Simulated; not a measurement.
# Charge state −2 of O_i (4-fold void) in TiO2 (Pbcn)

One charge state (−2) of a self-interstitial in TiO2 (Pbcn), run in a cell of 96 host atoms with 1 O put in.

Calculated with an electronic-structure code; plane-wave PAW DFT, r2SCAN and PBEsol; relaxation and single points of a defect supercell at fixed charge in a uniform background.

Most raw output is cut from this account.

## 1. Set-up

The cell holds 97 atoms: 32 Ti and 65 O. Its edges and angles: a = 9.092 Å, b = 11.028 Å, c = 9.789 Å, α = 90.0°, β = 90.0°, γ = 90.0°. It derives from TiO2 (space group Pbcn). Nearest the centre at fractional (0.312, 0.062, 0.378): O97 at 0.00 Å, O23 at 1.72 Å, O31 at 1.72 Å, O9 at 1.73 Å, Ti52 at 1.73 Å, O12 at 2.29 Å, O30 at 2.38 Å, O10 at 2.44 Å. The cell carries charge −2.

The host's dielectric constants go in as inputs: (8.12, 6.56, 7.66) for the electrons alone, (96.87, 32.60, 88.33) with the ions, computed on the host (DFPT, PBEsol, on the r2SCAN cell), and a cell off the functional's own equilibrium shifts the ionic part.

The cell's shortest repeat is 9.1 Å.

The run is spin-polarised, with the moment locked to 2 μB.

## 2. Relaxation, r2SCAN

Each atom starts 0.05 Å or so off its site in a random direction. Forces are taken at one point at (¼, ¼, ¼). The cell holds 2 electrons more than the neutral one, with a uniform background that keeps it neutral on the whole. The moment is locked at 2 μB to get this spin state; other moments, where tried, are runs of their own.

File qm2_M2.relax/input.yaml:

```yaml
crystal:
  lattice:
    - [9.09219236, 0.0, 0.0]
    - [0.0, 11.02767219, 0.0]
    - [0.0, 0.0, 9.78926936]
  atoms:
    - { symbol: Ti, position: [0.25, 0.33790918, 0.375] }
    - { symbol: Ti, position: [0.0, 0.41209082, 0.125] }
    - { symbol: Ti, position: [0.25, 0.16209082, 0.125] }
    - { symbol: Ti, position: [0.0, 0.08790918, 0.375] }
    - { symbol: O, position: [0.36443544, 0.30908056, 0.04041664] }
    - { symbol: O, position: [0.11443544, 0.44091944, 0.45958336] }
    - { symbol: O, position: [0.38556456, 0.44091944, 0.29041664] }
    - { symbol: O, position: [0.13556456, 0.30908056, 0.20958336] }
    - { symbol: O, position: [0.36443544, 0.19091944, 0.29041664] }
    - { symbol: O, position: [0.11443544, 0.05908056, 0.20958336] }
    - { symbol: O, position: [0.38556456, 0.05908056, 0.04041664] }
    - { symbol: O, position: [0.13556456, 0.19091944, 0.45958336] }
[... 2 atom lines left out ...]
    - { symbol: Ti, position: [0.25, 0.16209082, 0.625] }
[... 1 atom line left out ...]
    - { symbol: O, position: [0.36443544, 0.30908056, 0.54041664] }
[... 2 atom lines left out ...]
    - { symbol: O, position: [0.13556456, 0.30908056, 0.70958336] }
    - { symbol: O, position: [0.36443544, 0.19091944, 0.79041664] }
    - { symbol: O, position: [0.11443544, 0.05908056, 0.70958336] }
    - { symbol: O, position: [0.38556456, 0.05908056, 0.54041664] }
    - { symbol: O, position: [0.13556456, 0.19091944, 0.95958336] }
    - { symbol: Ti, position: [0.25, 0.83790918, 0.375] }
    - { symbol: Ti, position: [0.0, 0.91209082, 0.125] }
[... 2 atom lines left out ...]
    - { symbol: O, position: [0.36443544, 0.80908056, 0.04041664] }
    - { symbol: O, position: [0.11443544, 0.94091944, 0.45958336] }
    - { symbol: O, position: [0.38556456, 0.94091944, 0.29041664] }
    - { symbol: O, position: [0.13556456, 0.80908056, 0.20958336] }
    - { symbol: O, position: [0.36443544, 0.69091944, 0.29041664] }
[... 2 atom lines left out ...]
    - { symbol: O, position: [0.13556456, 0.69091944, 0.45958336] }
[... 1 atom line left out ...]
    - { symbol: Ti, position: [0.0, 0.91209082, 0.625] }
[... 2 atom lines left out ...]
    - { symbol: O, position: [0.36443544, 0.80908056, 0.54041664] }
    - { symbol: O, position: [0.11443544, 0.94091944, 0.95958336] }
    - { symbol: O, position: [0.38556456, 0.94091944, 0.79041664] }
    - { symbol: O, position: [0.13556456, 0.80908056, 0.70958336] }
[... 7 atom lines left out ...]
    - { symbol: Ti, position: [0.5, 0.08790918, 0.375] }
[... 3 atom lines left out ...]
    - { symbol: O, position: [0.63556456, 0.30908056, 0.20958336] }
    - { symbol: O, position: [0.86443544, 0.19091944, 0.29041664] }
    - { symbol: O, position: [0.61443544, 0.05908056, 0.20958336] }
[... 1 atom line left out ...]
    - { symbol: O, position: [0.63556456, 0.19091944, 0.45958336] }
[... 9 atom lines left out ...]
    - { symbol: O, position: [0.61443544, 0.05908056, 0.70958336] }
    - { symbol: O, position: [0.88556456, 0.05908056, 0.54041664] }
[... 1 atom line left out ...]
    - { symbol: Ti, position: [0.75, 0.83790918, 0.375] }
    - { symbol: Ti, position: [0.5, 0.91209082, 0.125] }
[... 3 atom lines left out ...]
    - { symbol: O, position: [0.61443544, 0.94091944, 0.45958336] }
    - { symbol: O, position: [0.88556456, 0.94091944, 0.29041664] }
    - { symbol: O, position: [0.63556456, 0.80908056, 0.20958336] }
[... 5 atom lines left out ...]
    - { symbol: Ti, position: [0.5, 0.91209082, 0.625] }
[... 10 atom lines left out ...]
    - { symbol: O, position: [0.312369, 0.062218, 0.378465] }
  host:
    repeats: [2, 2, 2]
    atoms:
      - { symbol: Ti, position: [0.5, 0.67581836, 0.75] }
      - { symbol: Ti, position: [0.0, 0.82418164, 0.25] }
      # ... 10 more atoms of the perfect host
total_charge: -2
basis:
  ecutwfc: 500
  xc_grid: 2
hamiltonian:
  xc: r2scan
  pseudopotentials: { kind: paw, paw: { folder: soft_1 } }
kpoints:
  mp_grid: { grid: [1, 1, 1], shift: [0.25, 0.25, 0.25] }
magnetization:
  spin_polarized: true
  initial_magnetization: 2
  spin_locking: { lock_magnetization: hard }
scf:
  occupations: { method: fixed }
  max_iter: 100
output:
  forces: true
  charged_corrections:
    epsilon: [8.12, 6.56, 7.66]
    static_epsilon: [96.87, 32.6, 88.33]
    defect_position: [0.312369, 0.062218, 0.378465]
relax:
  f_tol: 0.02
  max_steps: 80
  random_displacement: { amplitude: 0.05, seed: 7151 }
checkpoint:
  write: "../qm2_M2.relax.run"
  compress: false
  write_wavefunctions: true
  write_every: 100000
```

Started as:

```console
> dft run input.yaml --threads 10 --pin off --max-ram 37683MiB --backend cuda --events-out ev --progress --plain --runs-dir out
```

Elapsed: 32 s, on 1 × NVIDIA H100 80GB HBM3 with 10 threads of AMD EPYC 7R13 (Zen 3), shared host; peak memory 3 GiB; 85 s of CPU time.

The steps of the relaxation:

```
step  energy less that of the first step (eV)  largest force component (eV/Å)
   1                                   0.0000                          6.0458
   2                                  -3.6513                          3.4362
   3                                  -5.3541                          0.6524
   4                                  -5.8617                          0.6351
   5                                  -6.1775                          0.9113
   6                                  -6.4536                          0.4500
   7                                  -6.6514                          0.6268
   8                                  -6.7697                          0.4761
   9                                  -6.8382                          0.2906
  10                                  -6.8581                          0.2670
  11                                  -6.8794                          0.1086
  12                                  -6.8803                          0.1198
  13                                  -6.8897                          0.0311
  14                                  -6.8901                          0.0299
  15                                  -6.8899                          0.0441
  16                                  -6.8906                          0.0081
```

Relaxation step 15 was tried and not accepted.

The atoms that moved most (Å, from the sites as typed, ahead of the random displacement, the mean shift of all atoms taken out):

```
atom      dx      dy      dz  length
 O97  -0.217   0.866  -0.456   1.003
  O9   0.673   0.511  -0.346   0.913
 O12  -0.217   0.067   0.191   0.297
 O56   0.197   0.096  -0.065   0.228
 Ti1   0.095  -0.182  -0.059   0.214
 O10  -0.146  -0.027  -0.083   0.170
 Ti3   0.073   0.098   0.078   0.145
Ti50  -0.033  -0.080   0.090   0.125
```

The largest force component ends at 0.0081 eV/Å, within the tolerance of 0.02 eV/Å. The energy fell by 6.89 eV, counted from the randomly displaced start.

Neighbours of O97 at the end:

```
atom  distance (Å)
  O9         1.886
Ti52         1.964
 Ti3         1.995
 Ti1         2.040
 O12         2.247
 O10         2.342
 O31         2.476
 O23         2.479
```

## 3. Single point on the relaxed structure

Defect states can disperse in a cell of this size, so the energy is taken again at a 2×2×2 shifted mesh, on the relaxed structure. This run also reports how far each state near the gap is spread, and the spin density at the nuclei.

The sampling is now a 2×2×2 shifted mesh.

File qm2_M2.point/input.yaml:

```yaml
crystal:
  checkpoint: "../qm2_M2.relax.run"
  host: checkpoint
total_charge: -2
basis:
  ecutwfc: 500
  xc_grid: 2
hamiltonian:
  xc: r2scan
  pseudopotentials: { kind: paw, paw: { folder: soft_1 } }
kpoints:
  mp_grid: { grid: [2, 2, 2], shift: [0.5, 0.5, 0.5] }
magnetization:
  spin_polarized: true
  initial_magnetization: 2
  spin_locking: { lock_magnetization: hard }
scf:
  occupations: { method: fermi_dirac, width: 0.01 }
  max_iter: 100
output:
  forces: true
  eigenvalues: true
  charged_corrections:
    epsilon: [8.12, 6.56, 7.66]
    static_epsilon: [96.87, 32.6, 88.33]
    defect_position: [0.312369, 0.062218, 0.378465]
  eigenstates: { localisation: true }
  populations: true
  efg: {}
checkpoint:
  read: "../qm2_M2.relax.run"
  write: "../qm2_M2.point.run"
  compress: false
  write_wavefunctions: false
  write_every: 100000
```

Run time: 19 s. Hardware: 1 × NVIDIA H100 80GB HBM3 with 10 threads; peak memory 3.7 GiB; 2.2 min of CPU time.

Under r2SCAN at a 2×2×2 shifted mesh the largest force component on this structure is 0.03 eV/Å.

From eigenstates.tsv, first k-point; energies on the run's zero. The participation number counts the atoms that a state is spread over, of 97; bands count from 0.

```
spin  band  energy (eV)  occupation  participation  largest share on  share
down   381        8.479        1.00           42.6               O77   0.06
down   382        8.509        1.00           42.1                O6   0.05
down   383        8.535        1.00           43.7               O23   0.05
down   384        8.561        1.00           50.5               O68   0.05
down   385        8.725        1.00           14.6               O10   0.20
down   386        8.830        1.00           11.7               O12   0.23
down   387       10.968        0.00            5.9               O97   0.29
down   388       11.843        0.00           30.5              Ti38   0.06
down   389       11.861        0.00           35.2              Ti27   0.06
down   390       11.879        0.00           40.1              Ti52   0.05
down   391       11.909        0.00           37.6              Ti50   0.06
  up   383        8.513        1.00           50.5               O18   0.04
  up   384        8.542        1.00           44.5               O69   0.05
  up   385        8.616        1.00           30.0               O10   0.10
  up   386        8.694        1.00           22.6               O10   0.12
  up   387        9.469        1.00            5.6                O9   0.28
  up   388       11.491        1.00            7.3               Ti1   0.27
  up   389       11.828        0.00           35.7              Ti38   0.06
  up   390       11.847        0.00           36.9              Ti27   0.06
  up   391       11.868        0.00           38.2              Ti74   0.05
  up   392       11.893        0.00           37.4              Ti86   0.06
  up   393       11.905        0.00           34.5              Ti76   0.06
```

Under r2SCAN at the first k-point of a 2×2×2 shifted mesh, the highest filled state is spin up, spread over 7 of 97 atoms, and the lowest empty one, 0.52 eV below it, is spin down, spread over 6 of 97 atoms.

Löwdin populations of the atoms near the centre, and their excess over far atoms of the same element, which can also hold differences between inequivalent host sites (the log counts sites from 0):

```
atom  distance from the centre (Å)  electrons  excess
 O97                          1.00      6.516  -0.205
Ti52                          1.66     10.556   0.027
 O31                          1.78      6.707  -0.014
 O23                          1.80      6.716  -0.004
 O30                          2.37      6.734   0.013
  O9                          2.54      6.579  -0.142
 O12                          2.55      6.695  -0.026
Ti25                          2.57     10.526  -0.003
```

The largest moments in the atoms' spheres: O97 0.38, O9 0.38, Ti1 0.25, Ti3 0.22, O56 0.08, Ti52 0.07 μB.

Contact couplings A = (2/3) μ0 ge μB gN μN ρs / (2S h), for each element's most abundant magnetic isotope:

```
atom  isotope  distance from the centre (Å)  contact spin density (e/Å³)  A (MHz)
  O9      17O                          2.54                        0.560    -25.1
 O97      17O                          1.00                        0.421    -18.9
 O56      17O                          4.55                        0.218     -9.8
 Ti1     47Ti                          2.89                       -0.459      8.6
 Ti3     47Ti                          2.72                       -0.454      8.5
 O10      17O                          2.60                       0.0847     -3.8
 O12      17O                          2.55                       0.0774     -3.5
Ti52     47Ti                          1.66                       -0.184      3.5
 O11      17O                          3.35                      -0.0273      1.2
  O7      17O                          4.41                      -0.0254      1.1
```

## 4. Single point, PBEsol

PBEsol on the same structure is run to see how far the result rests on the functional, though not on the errors that semilocal functionals share; the sampling changes too, to one point at (¼, ¼, ¼), so differences hold both changes. This run also reports how far each state near the gap is spread, and the spin density at the nuclei.

The sampling is now one point at (¼, ¼, ¼).

File qm2_M2.pbesol/input.yaml:

```yaml
crystal:
  checkpoint: "../qm2_M2.relax.run"
  host: checkpoint
total_charge: -2
basis:
  ecutwfc: 420
  xc_grid: 2
hamiltonian:
  xc: pbesol
  pseudopotentials: { kind: paw, paw: { folder: soft_1 }, xc_functional: pbe }
kpoints:
  mp_grid: { grid: [1, 1, 1], shift: [0.25, 0.25, 0.25] }
magnetization:
  spin_polarized: true
  initial_magnetization: 2
  spin_locking: { lock_magnetization: hard }
scf:
  occupations: { method: fermi_dirac, width: 0.01 }
  max_iter: 100
output:
  forces: true
  eigenvalues: true
  charged_corrections:
    epsilon: [8.12, 6.56, 7.66]
    static_epsilon: [96.87, 32.6, 88.33]
    defect_position: [0.312369, 0.062218, 0.378465]
  eigenstates: { localisation: true }
  populations: true
  efg: {}
checkpoint:
  write: "../qm2_M2.pbesol.run"
  compress: false
  write_wavefunctions: false
  write_every: 100000
```

The job ended after 9.6 s (1 × NVIDIA H100 80GB HBM3 with 10 threads; peak memory 1.8 GiB).

Under PBEsol at one point at (¼, ¼, ¼) the largest force component on this structure is 0.24 eV/Å, so it isn't at rest in these settings.

Under PBEsol at one point at (¼, ¼, ¼), the highest filled state is spin up, spread over 10 of 97 atoms, and the lowest empty one, 0.85 eV below it, is spin down, spread over 6 of 97 atoms.

The largest moments in the atoms' spheres: O97 0.35, O9 0.33, Ti1 0.20, Ti3 0.18, O56 0.08, Ti52 0.08 μB.

Isotropic hyperfine couplings from the contact spin densities (Fermi contact term with core polarisation, no dipolar part), the largest:

```
atom  isotope  distance from the centre (Å)  contact spin density (e/Å³)  A (MHz)
  O9      17O                          2.54                        0.205     -9.2
 O56      17O                          4.55                        0.136     -6.1
 Ti1     47Ti                          2.89                       -0.313      5.9
 Ti3     47Ti                          2.72                       -0.306      5.7
 O97      17O                          1.00                        0.120     -5.4
```

From the caveats of place-levels on the r2SCAN run of this state at a 2×2×2 shifted mesh, each cut to its opening words:

- charge −2 (2 μB): it parts from the run that its charge is read beside by 2 carriers, of which the mean alone is read, by the spins about the atoms: that is narrow, but one of [...]
- charge −2 (2 μB): its displacements don't fall off away from the defect: farther atoms stand 0.033 Å off the host's places
- charge −2 (2 μB): its moments are held at its close (magnetization.spin_locking), by a field of 0.265 eV a Bohr magneton, and its energy and levels are of the state that this [...]
- charge −2 (2 μB): flagged: stability check not made

## 5. Results

```
charge                                                                     : −2
total moment                                                               : 2.00 μB, locked in the input
energy over the lowest state of this charge, uncorrected                   : 1.38 eV
energy gained in the first finished relaxation of this state as set up     : 6.89 eV, from the start as set up
largest displacement from the places given at the start (r2SCAN)           : 1.00 Å
neighbours of O97 (r2SCAN)                                                 : O 1.89, Ti 1.96, Ti 1.99, Ti 2.04, O 2.25, O 2.34 Å
correction by place-levels, image charge and alignment (r2SCAN)            : -0.28 eV
highest filled state at the first k-point (r2SCAN, 2×2×2 shifted mesh)     : spin up, spread over 7 of 97 atoms
lowest empty state at the first k-point (r2SCAN, 2×2×2 shifted mesh)       : 0.52 eV below it, spin down, spread over 6 of 97 atoms
largest moment in an atom's sphere (r2SCAN, 2×2×2 shifted mesh)            : 0.38 μB on O97; 1 other comes within a tenth of that
largest contact hyperfine coupling (r2SCAN, 2×2×2 shifted mesh)            : -25 MHz (17O, O9)
highest filled state at the first k-point (PBEsol, one point at (¼, ¼, ¼)) : spin up, spread over 10 of 97 atoms
lowest empty state at the first k-point (PBEsol, one point at (¼, ¼, ¼))   : 0.85 eV below it, spin down, spread over 6 of 97 atoms
largest moment in an atom's sphere (PBEsol, one point at (¼, ¼, ¼))        : 0.35 μB on O97; 1 other comes within a tenth of that
```

In words: At charge −2 the cell relaxes by 6.89 eV from its start (a figure that depends in part on that start) in its first finished relaxation; after the last one (r2SCAN) atoms stand up to 1.00 Å from the places given at the start; at the first k-point (r2SCAN, 2×2×2 shifted mesh) the highest filled state is spread over 7 of 97 atoms and the lowest empty one lies 0.52 eV below it. place-levels (r2SCAN) holds charge −2 at 0 μB (lowest) and 2 μB (1.42 eV over the lowest), and puts (−1/−2) at 1.47 eV (no change of the lowest state) above the valence top, with a gap of 3.05 eV. Another run of this charge, with another spin or start, lies 1.38 eV lower under r2SCAN at a 2×2×2 shifted mesh, so this is not the ground state. The energy fell by 6.891 eV from the randomly displaced start; against the sites as typed, O97 ends farthest off, by 1.00 Å, once the mean shift is taken out. O97 ends 1.00 Å from where it was put, so the defect's name tells the start alone. Keep in mind (r2SCAN results): r2SCAN makes the gap too small and tends to spread out bound carriers.

[Logs are printed without paths, hosts, clocks, repeated set-up lines and the standing remarks that a program may print on its own settings, such as how far it seeks lower states.]

[Hosts, paths, dates, database ids (printed as entryN), source tags and the programs' standing remarks are cut or masked in the printed files.]

[A defect's name tells the site on which it was built; relaxed atoms can leave that site.]

[For some hosts the program warned that the k-mesh of the response run may be too coarse for force constants and the static dielectric constant; such warnings are not shown here.]
